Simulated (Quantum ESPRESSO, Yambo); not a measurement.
Two runs on CdTe (F-43m).

The database entry behind the starting cell differs from later determinations by our own check (an axis about 1.1 % short against later determinations), so it need not match the best structure at ambient conditions.

```xyz
2
Lattice="0.0000 3.2050 3.2050 3.2050 0.0000 3.2050 3.2050 3.2050 0.0000" Properties=species:S:1:pos:R:3 pbc="T T T"
Cd    0.0000    0.0000    0.0000
Te    1.6025    1.6025    1.6025
```

The cell and positions come from the Crystallography Open Database and are kept as given unless a step says otherwise. Spin-orbit coupling is left out unless a run names it.

The first (Yambo, G0W0 on PBE, norm-conserving files, 4×4×4 mesh, 194 bands, screening to 210.9 eV, Godby-Needs plasmon pole) moved the gap on the mesh from 0.87 eV to 1.68 eV.

Question: What gap does the second give (Yambo, one-shot Hartree-Fock on PBE, norm-conserving files, 4×4×4 mesh, 194 bands, static)?

6.68 eV, that is +5.00 eV from the first. Without screening, exchange opens the gap far too much.

The 4×4×4 mesh is coarse for this cell, which bears on the long-range parts of exchange and screening.

The many-body steps are scalar-relativistic: spin-orbit coupling is not in them.

Measured cost of this study's runs, whether or not they are used above (CdTe, 2 atoms, cutoff 94 Ry), all on 8 MPI ranks of Arm Neoverse V1, shared host:

| program | run | level | k-mesh | bands | screening cutoff | frequencies | wall time |
| --- | --- | --- | --- | --- | --- | --- | --- |
| Quantum ESPRESSO's pw.x | SCF | PBE | 6×6×6 | – | – | – | 10 s |
| Quantum ESPRESSO's pw.x | states at fixed density | PBE | 4×4×4 | 444 | – | – | 73 s |

Each time is that of one step. Some steps read the files of earlier runs, which need not all be listed here.

[Paths, hosts, dates, memory and timing lines, banners, echoed tables and standing remarks are left out of the program output.]

[Logs are printed without paths, hosts, clocks, repeated set-up lines and the standing remarks that a program may print on its own settings, such as how far it seeks lower states.]

[Runs of the session that timed out or met a known fault of the program may be left out.]

[Hosts, paths, dates, database ids (printed as entryN), source tags and the programs' standing remarks are cut or masked in the printed files.]

[This study's Quantum ESPRESSO runs used version 7.5.]
